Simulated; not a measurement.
# Glassy 43SiO2-23Al2O3-34BaO (mol %) (109 atoms): where an added charge goes

Aim: add and remove one electron in glassy 43SiO2-23Al2O3-34BaO (mol %) (109 atoms), with atoms held and relaxed, and read trapping energy and localisation.

Program: an electronic-structure code. Level of theory: Kohn-Sham DFT, r2SCAN, PAW (set soft_1), plane waves. Results are calculated unless marked as measured.

## 1. Starting point

The cell holds 109 atoms: 15 Si, 16 Al, 12 Ba and 66 O. Cell: a = 11.621 Å, b = 11.621 Å, c = 11.621 Å, α = 90.0°, β = 90.0°, γ = 90.0°. 109 atoms (15 Si, 16 Al, 12 Ba, 66 O) placed at random at 3.69 g/cm³, melted at 4000 K for 10 ps at fixed volume with the Morse and Coulomb pair potential with partial charges (Pedone, Malavasi, Menziani, Cormack and Segre, J. Phys. Chem. B 110, 11780 (2006)). Quenched from 4000 K to 300 K at 50 K/ps and fixed volume, held 10 ps at zero pressure.

Limits known from the start: The quench rate of 50 K/ps is many orders above laboratory rates, so the cell is likely richer in defects and strain than a real sample. The network of bonds at the start is that of the classical potential that made the cell, and needn't be the one that DFT or experiment would give. Sampling is at Γ alone, for a cell whose shortest periodic width is 12 Å. Spin–orbit coupling is left out, which matters for the levels of the heavy elements.

## 2. Single point at the start

A single point comes first, to see the forces before anything moves.

input.yaml

```yaml
crystal:
  lattice:
    - [11.62145, 0.0, 0.0]
    - [0.0, 11.62145, 0.0]
    - [0.0, 0.0, 11.62145]
  atoms:
    - { symbol: Si, position: [0.78288, 0.19385, 0.29656] }
    - { symbol: Si, position: [0.80207, 0.79395, 0.03293] }
    - { symbol: Si, position: [0.21759, 0.10452, 0.0902] }
    - { symbol: Si, position: [0.59002, 0.84745, 0.87033] }
    - { symbol: Si, position: [0.57255, 0.0851, 0.20437] }
    - { symbol: Si, position: [0.40856, 0.20743, 0.37557] }
    - { symbol: Si, position: [0.92188, 0.18265, 0.06225] }
    - { symbol: Si, position: [0.35328, 0.64206, 0.76818] }
    - { symbol: Si, position: [0.18366, 0.567, 0.14627] }
    - { symbol: Si, position: [0.33813, 0.74704, 0.28131] }
    - { symbol: Si, position: [0.56179, 0.15097, 0.57276] }
    - { symbol: Si, position: [0.04578, 0.52435, 0.60634] }
    - { symbol: Si, position: [0.32264, 0.34477, 0.15794] }
    - { symbol: Si, position: [0.05054, 0.34399, 0.92476] }
    - { symbol: Si, position: [0.99838, 0.95017, 0.66775] }
    - { symbol: Al, position: [0.02763, 0.27496, 0.6763] }
    - { symbol: Al, position: [0.01251, 0.94706, 0.95351] }
    - { symbol: Al, position: [0.65598, 0.29725, 0.02409] }
    - { symbol: Al, position: [0.56772, 0.63622, 0.66245] }
    - { symbol: Al, position: [0.3215, 0.46711, 0.92698] }
    - { symbol: Al, position: [0.79654, 0.84982, 0.28551] }
    - { symbol: Al, position: [0.16496, 0.08799, 0.81496] }
    - { symbol: Al, position: [0.84672, 0.16157, 0.55353] }
    - { symbol: Al, position: [0.90642, 0.61229, 0.18512] }
    - { symbol: Al, position: [0.427, 0.90764, 0.08113] }
    - { symbol: Al, position: [0.26705, 0.87543, 0.88101] }
    - { symbol: Al, position: [0.23471, 0.20641, 0.56916] }
    - { symbol: Al, position: [0.70732, 0.45076, 0.23486] }
    - { symbol: Al, position: [0.53344, 0.36114, 0.76367] }
    - { symbol: Al, position: [0.59252, 0.66982, 0.37675] }
    - { symbol: Al, position: [0.24942, 0.37107, 0.73788] }
    - { symbol: Ba, position: [0.78666, 0.13873, 0.8079] }
    - { symbol: Ba, position: [0.0528, 0.65094, 0.85383] }
    - { symbol: Ba, position: [0.07304, 0.04856, 0.38122] }
    - { symbol: Ba, position: [0.33999, 0.87456, 0.58149] }
    - { symbol: Ba, position: [0.03651, 0.75564, 0.44118] }
    - { symbol: Ba, position: [0.7805, 0.44893, 0.49155] }
    - { symbol: Ba, position: [0.35366, 0.501, 0.44659] }
    - { symbol: Ba, position: [0.52654, 0.6209, 0.08407] }
    - { symbol: Ba, position: [0.71544, 0.87263, 0.56007] }
    - { symbol: Ba, position: [0.03651, 0.33822, 0.31493] }
    - { symbol: Ba, position: [0.44236, 0.13811, 0.89104] }
    - { symbol: Ba, position: [0.76557, 0.51959, 0.85935] }
    - { symbol: O, position: [0.38942, 0.40572, 0.05616] }
    - { symbol: O, position: [0.46342, 0.11983, 0.28499] }
    - { symbol: O, position: [0.85531, 0.19512, 0.4118] }
    - { symbol: O, position: [0.51068, 0.22255, 0.47024] }
    - { symbol: O, position: [0.68305, 0.79374, 0.95622] }
    - { symbol: O, position: [0.89351, 0.72061, 0.29282] }
    - { symbol: O, position: [0.12332, 0.08053, 0.17523] }
    - { symbol: O, position: [0.46174, 0.85369, 0.94136] }
    - { symbol: O, position: [0.62175, 0.5345, 0.30918] }
    - { symbol: O, position: [0.03986, 0.4918, 0.47184] }
    - { symbol: O, position: [0.80226, 0.24339, 0.01299] }
    - { symbol: O, position: [0.58892, 0.7621, 0.76053] }
    - { symbol: O, position: [0.09868, 0.40938, 0.68124] }
    - { symbol: O, position: [0.37932, 0.32843, 0.28575] }
    - { symbol: O, position: [0.05008, 0.99373, 0.8001] }
    - { symbol: O, position: [0.84959, 0.4942, 0.23739] }
    - { symbol: O, position: [0.2735, 0.528, 0.77373] }
    - { symbol: O, position: [0.62524, 0.64869, 0.52303] }
    - { symbol: O, position: [0.43327, 0.59915, 0.8757] }
    - { symbol: O, position: [0.91198, 0.05628, 0.63247] }
    - { symbol: O, position: [0.25781, 0.6332, 0.24446] }
    - { symbol: O, position: [0.39189, 0.36222, 0.81946] }
    - { symbol: O, position: [0.21123, 0.43043, 0.18839] }
    - { symbol: O, position: [0.69976, 0.13768, 0.57653] }
    - { symbol: O, position: [0.58474, 0.17735, 0.09481] }
    - { symbol: O, position: [0.30377, 0.33948, 0.58378] }
    - { symbol: O, position: [0.53756, 0.23545, 0.68517] }
    - { symbol: O, position: [0.05013, 0.5971, 0.14736] }
    - { symbol: O, position: [0.88297, 0.28638, 0.61867] }
    - { symbol: O, position: [0.1786, 0.11659, 0.9597] }
    - { symbol: O, position: [0.23759, 0.57249, 0.02096] }
    - { symbol: O, position: [0.01846, 0.24404, 0.8271] }
    - { symbol: O, position: [0.41575, 0.65345, 0.65035] }
    - { symbol: O, position: [0.92857, 0.84422, 0.6828] }
    - { symbol: O, position: [0.10235, 0.95089, 0.58387] }
    [... 25 atom lines left out ...]
    - { symbol: O, position: [0.08669, 0.21651, 0.54956] }
    - { symbol: O, position: [0.97411, 0.44775, 0.90712] }
    - { symbol: O, position: [0.28277, 0.21972, 0.12478] }
    - { symbol: O, position: [0.25804, 0.82757, 0.36044] }
    - { symbol: O, position: [0.5094, 0.02587, 0.56546] }
    - { symbol: O, position: [0.18282, 0.37455, 0.90745] }
kpoints:
  mp_grid: { grid: [1, 1, 1] }
hamiltonian:
  xc: r2scan
  pseudopotentials: { kind: paw, paw: { folder: soft_1 } }
scf:
  occupations: { method: fermi_dirac, width: 0.05 }
output:
  forces: true
```

Run with:

```console
$ dft run input.yaml --threads 4 --pin off --max-ram 15872MiB --backend cpu --events-out ev --progress --plain --runs-dir out
```

Numbers of over 12 decimals in the logs are rounded to 6 here.

Output:

```text
[...]
Pseudopotentials: kind: paw
Pseudopotential: Si, paw, valence charge 4, recommended cutoff 500 eV (meta_gga), soft_1/Si.paw
Pseudopotential: Al, paw, valence charge 3, recommended cutoff 500 eV (meta_gga), soft_1/Al.paw
Pseudopotential: Ba, paw, valence charge 10, recommended cutoff 500 eV (meta_gga), soft_1/Ba.paw
Pseudopotential: O, paw, valence charge 6, recommended cutoff 500 eV (meta_gga), soft_1/O.paw
[... 6 lines on functional and potentials left out ...]
Crystal: 109 atoms, lattice volume = 1569.571 Å³
Basis set: ecut = 500 eV, 39607 PW (Γ), exchange–correlation on 360×360×360 points (64 copies of the dense FFT grid, shifted against one another)
Bands: 421, of which v1, the nominal top of the filled ones, is band 312 counted from 1 (311 counted from 0)
Symmetry: 1 space group operations
Space group: P1 (ITA 1), of the structure as read, at distance tolerance 1.2e-4 Å
k-points: 1
[... 13 lines on functional and potentials left out ...]
Initial density: superposition of atomic densities (chi_scale 0.1, normalization cell, long waves 34 % of neutral atoms (reshape's long-wave potential 1.34 eV rms, cloud 2.81 Å wide))
Initial wavefunctions: pseudopotential atomic-orbital guess
[...]
SCF iter   1: F=—  HF=-127528.725664 eV  |F-HF|=—  |Δ(HF+E_count)|=         —  Δρ=8.18e-2  dr2=1.53e2  dr2_τ=1.41e1  ethr=3.10e-3  ⟨swp⟩=8.0  Hψ=2284  notcnv=0  defer=90
preconditioner: auto → Resta (q_TF=auto, 2.340 Å⁻¹)  ε∞=3.7  [insulator: Δε(μ)=0.890 eV  Ē_g=13.968 eV  σ=0.050 eV  W_gap=1.00  n_scr=340 (ndim 8)  ℏωp=22.9 eV  f_vac=0.009  D(μ)=0.01/eV (n_scr^D=0)  ε∞_Penn≈3.7]
SCF iter   2: F=—  HF=-127500.569084 eV  |F-HF|=—  |Δ(HF+E_count)|=    2.82e1  Δρ=3.82e-2  dr2=3.66e1  dr2_τ=2.13e0  ethr=3.10e-3  ⟨swp⟩=3.0  Hψ=804  notcnv=0  defer=99
SCF iter   3: F=—  HF=-127496.508537 eV  |F-HF|=—  |Δ(HF+E_count)|=    4.06e0  Δρ=1.56e-2  dr2=7.46e0  dr2_τ=3.73e-1  ethr=3.10e-3  ⟨swp⟩=4.0  Hψ=653  notcnv=0  defer=38
automatic band count: iteration 3 solves 361 bands in place of 421: the levels show a gap, and the empty bands left out lie too high to hold charge; the band table lists the bands solved (type scf.n_extra_bands for more)
SCF iter   4: F=—  HF=-127495.176047 eV  |F-HF|=—  |Δ(HF+E_count)|=    1.33e0  Δρ=5.34e-3  dr2=4.23e-1  dr2_τ=3.23e-2  ethr=1.20e-3  ⟨swp⟩=3.0  Hψ=674  notcnv=0  defer=43
SCF iter   5: F=—  HF=-127495.247422 eV  |F-HF|=—  |Δ(HF+E_count)|=   7.14e-2  Δρ=3.59e-3  dr2=1.68e-1  dr2_τ=1.93e-2  ethr=6.78e-5  ⟨swp⟩=2.0  Hψ=620  notcnv=0  defer=43
[...]
SCF iter  12: F=—  HF=-127495.228429 eV  |F-HF|=—  |Δ(HF+E_count)|=   9.73e-7  Δρ=3.51e-6  dr2=2.00e-7  dr2_τ=1.49e-8  ethr=1.51e-10  ⟨swp⟩=2.0  Hψ=613  notcnv=0  defer=43
SCF iter  13: F=-127495.228430 eV  HF=-127495.228430 eV  |F-HF|=1.90e-8  |Δ(HF+E_count)|=   1.06e-7  Δρ=2.27e-6  dr2=6.78e-8  dr2_τ=6.78e-9  ethr=1.60e-11  ⟨swp⟩=4.0  Hψ=1289  notcnv=0
SCF 1 converged in 13 iterations: F = -127495.228430 eV  dr2 = 6.78e-8
[...]
SCF converged after 13 iterations
Free energy (F): -127495.228430 eV
Harris-Foulkes:  -127495.228430 eV  (|F-HF|=1.90e-8)
Internal energy: -127495.228430 eV  (E = F + TS)
E sigma→0 (E₀):  -127495.228430 eV
Fermi energy:    7.244745 eV
--- Per-component energies (eV) ---
[...]
Σ components = -127495.228430   (vs F -127495.228430, Δ=0.00e0)
--- Forces (eV/Å), atoms counted from 1 ---
  atom   1  Si    -0.26994382     1.56975081    -2.49260279
  atom   2  Si     0.20524615     3.13699898     1.39356475
  atom   3  Si     2.45613510    -1.05904614    -3.05756886
  atom   4  Si    -1.23629096     0.68065720     0.03272242
[...]
atom 109  O      2.73271830     0.24661459    -0.86477040
  max |Σ_I F_I| component: 1.58e-4 eV/Å
```

Elapsed: 37 s, on 4 threads of Intel Xeon Platinum 8375C at 2.90GHz (Ice Lake), shared host; peak memory 4.7 GiB; 2.3 min of CPU time.

The column dr2 measures how far the density is from self-consistency, as an energy; F and HF (Harris–Foulkes) agree once it is small.

The r.m.s. force at the start is 1.3 eV/Å.

## 3. Relaxation

With the cell held, the atoms are moved downhill towards a nearby minimum.

input.yaml

```yaml
crystal:
  lattice:
    - [11.62145, 0.0, 0.0]
    - [0.0, 11.62145, 0.0]
    - [0.0, 0.0, 11.62145]
  atoms:
    [... the 109 atom lines of step 2 ...]
kpoints:
  mp_grid: { grid: [1, 1, 1] }
hamiltonian:
  xc: r2scan
  pseudopotentials: { kind: paw, paw: { folder: soft_1 } }
scf:
  occupations: { method: fermi_dirac, width: 0.05 }
output:
  forces: true
relax:
  f_tol: 0.05
  max_steps: 120
```

Output:

```text
[...]
Crystal: 109 atoms, lattice volume = 1569.571 Å³
Basis set: ecut = 500 eV, 39607 PW (Γ), exchange–correlation on 360×360×360 points (64 copies of the dense FFT grid, shifted against one another)
Bands: 421, of which v1, the nominal top of the filled ones, is band 312 counted from 1 (311 counted from 0)
Symmetry: 1 space group operations
[...]
k-points: 1
[...]
SCF iter   1: F=—  HF=-127528.725665 eV  |F-HF|=—  |Δ(HF+E_count)|=         —  Δρ=8.18e-2  dr2=1.53e2  dr2_τ=1.41e1  ethr=3.10e-3  ⟨swp⟩=8.0  Hψ=2284  notcnv=0  defer=90
[...]
SCF iter   5: F=—  HF=-127495.247430 eV  |F-HF|=—  |Δ(HF+E_count)|=   7.14e-2  Δρ=3.59e-3  dr2=1.68e-1  dr2_τ=1.93e-2  ethr=6.78e-5  ⟨swp⟩=2.0  Hψ=620  notcnv=0  defer=43
[...]
SCF iter   9: F=—  HF=-127495.228415 eV  |F-HF|=—  |Δ(HF+E_count)|=   1.18e-4  Δρ=5.46e-5  dr2=4.58e-5  dr2_τ=3.94e-6  ethr=3.90e-8  ⟨swp⟩=2.0  Hψ=604  notcnv=0  defer=43
SCF iter  10: F=-127495.228424 eV  HF=-127495.228426 eV  |F-HF|=2.17e-6  |Δ(HF+E_count)|=   1.11e-5  Δρ=3.06e-5  dr2=1.31e-5  dr2_τ=1.45e-6  ethr=7.34e-9  ⟨swp⟩=4.0  Hψ=1175  notcnv=0
SCF 1 converged in 10 iterations: F = -127495.228424 eV  dr2 = 1.31e-5
[...]
relax step   1: F+E_penalty+E_count = -127495.22842392 eV  Δ(F+E_penalty+E_count) = +0.000e0 eV  max|allowed force component| = 4.610e0 eV/Å  Δτ_max = 0.0000 Å  (10 SCF iters, dr2 threshold 6.25e-5 eV, accepted)
[... from here on, the SCF cycles and remarks between the steps are left out ...]
relax step   2: F+E_penalty+E_count = -127500.28984006 eV  Δ(F+E_penalty+E_count) = -5.061e0 eV  max|allowed force component| = 2.409e0 eV/Å  Δτ_max = 0.1950 Å  (7 SCF iters, dr2 threshold 1.00e-4 eV, accepted)
relax step   3: F+E_penalty+E_count = -127502.94699127 eV  Δ(F+E_penalty+E_count) = -2.657e0 eV  max|allowed force component| = 1.035e0 eV/Å  Δτ_max = 0.1975 Å  (7 SCF iters, dr2 threshold 1.00e-4 eV, accepted)
relax step   4: F+E_penalty+E_count = -127504.00431337 eV  Δ(F+E_penalty+E_count) = -1.057e0 eV  max|allowed force component| = 5.696e-1 eV/Å  Δτ_max = 0.2000 Å  (7 SCF iters, dr2 threshold 1.00e-4 eV, accepted)
relax step   5: F+E_penalty+E_count = -127504.36555851 eV  Δ(F+E_penalty+E_count) = -3.612e-1 eV  max|allowed force component| = 3.919e-1 eV/Å  Δτ_max = 0.1911 Å  (6 SCF iters, dr2 threshold 5.98e-5 eV, accepted)
relax step   6: F+E_penalty+E_count = -127504.65314650 eV  Δ(F+E_penalty+E_count) = -2.876e-1 eV  max|allowed force component| = 3.611e-1 eV/Å  Δτ_max = 0.2000 Å  (7 SCF iters, dr2 threshold 4.65e-5 eV, accepted)
relax step   7: F+E_penalty+E_count = -127504.78611511 eV  Δ(F+E_penalty+E_count) = -1.330e-1 eV  max|allowed force component| = 5.704e-1 eV/Å  Δτ_max = 0.1935 Å  (7 SCF iters, dr2 threshold 6.17e-5 eV, accepted)
relax step   8: F+E_penalty+E_count = -127505.00469142 eV  Δ(F+E_penalty+E_count) = -2.186e-1 eV  max|allowed force component| = 2.175e-1 eV/Å  Δτ_max = 0.2000 Å  (7 SCF iters, dr2 threshold 1.00e-4 eV, accepted)
relax step   9: F+E_penalty+E_count = -127505.04424067 eV  Δ(F+E_penalty+E_count) = -3.955e-2 eV  max|allowed force component| = 3.265e-1 eV/Å  Δτ_max = 0.1542 Å  (8 SCF iters, dr2 threshold 6.88e-6 eV, accepted)
relax step  10: F+E_penalty+E_count = -127505.10994616 eV  Δ(F+E_penalty+E_count) = -6.571e-2 eV  max|allowed force component| = 3.136e-1 eV/Å  Δτ_max = 0.2000 Å  (7 SCF iters, dr2 threshold 1.55e-5 eV, accepted)
relax step  11: F+E_penalty+E_count = -127505.04428155 eV  Δ(F+E_penalty+E_count) = +6.566e-2 eV  max|allowed force component| = 1.230e0 eV/Å  Δτ_max = 0.1946 Å  (7 SCF iters, dr2 threshold 9.07e-5 eV, rejected (line search))
relax step  12: F+E_penalty+E_count = -127505.18411320 eV  Δ(F+E_penalty+E_count) = -7.417e-2 eV  max|allowed force component| = 1.313e-1 eV/Å  Δτ_max = 0.0973 Å  (9 SCF iters, accepted)
relax step  13: F+E_penalty+E_count = -127505.20774497 eV  Δ(F+E_penalty+E_count) = -2.363e-2 eV  max|allowed force component| = 8.126e-2 eV/Å  Δτ_max = 0.0743 Å  (8 SCF iters, dr2 threshold 3.02e-6 eV, accepted)
relax step  14: F+E_penalty+E_count = -127505.21317248 eV  Δ(F+E_penalty+E_count) = -5.428e-3 eV  max|allowed force component| = 4.679e-2 eV/Å  Δτ_max = 0.0624 Å  (9 SCF iters, accepted)
[...]
SCF iter   2: F=-127505.213172 eV  HF=-127505.213172 eV  |F-HF|=7.57e-9  |Δ(HF+E_count)|=   7.90e-9  Δρ=5.79e-7  dr2=7.61e-9  dr2_τ=5.20e-10  ethr=3.80e-12  ⟨swp⟩=4.0  Hψ=1003  notcnv=0
SCF 15 converged in 2 iterations: F = -127505.213172 eV  dr2 = 7.61e-9
SCF converged after 2 iterations
Free energy (F): -127505.213172 eV
[...]
Internal energy: -127505.213172 eV  (E = F + TS)
E sigma→0 (E₀):  -127505.213172 eV
Fermi energy:    7.236404 eV
[...]
Σ components = -127505.213172   (vs F -127505.213172, Δ=0.00e0)
--- Forces (eV/Å), atoms counted from 1 ---
  atom   1  Si     0.00844712     0.00313500     0.01552268
  atom   2  Si    -0.01599308    -0.00252207     0.00873557
  atom   3  Si    -0.00641842    -0.01940732    -0.01673500
  atom   4  Si    -0.00025337    -0.00745325     0.00760614
[...]
atom 109  O      0.03403500    -0.01392801    -0.00812264
  max |Σ_I F_I| component: 1.19e-4 eV/Å
--- Relaxed structure (14 steps of the walk, 13 accepted, 0 SCFs on fresh bases) ---
  F+E_penalty+E_count = -127505.21317248 eV   max|allowed force component| = 4.679e-2 eV/Å
  atoms:
    - { symbol: Si, position: [0.785779, 0.197237, 0.292641] }
    - { symbol: Si, position: [0.820843, 0.802440, 0.021519] }
    - { symbol: Si, position: [0.224325, 0.081638, 0.073068] }
    - { symbol: Si, position: [0.601456, 0.835325, 0.879504] }
[...]
- { symbol: O, position: [0.194656, 0.357724, 0.896090] }
```

Elapsed: 5.9 min, on 4 threads; peak memory 4.6 GiB; 22 min of CPU time.

The relaxation converged after 14 steps, 9.98 eV below its start, with a largest force component of 0.047 eV/Å.

(Continued in part 2 of 4.)

[Logs are printed without paths, hosts, clocks, repeated set-up lines and the standing remarks that a program may print on its own settings, such as how far it seeks lower states.]

[Hosts, paths, dates, database ids (printed as entryN), source tags and the programs' standing remarks are cut or masked in the printed files.]
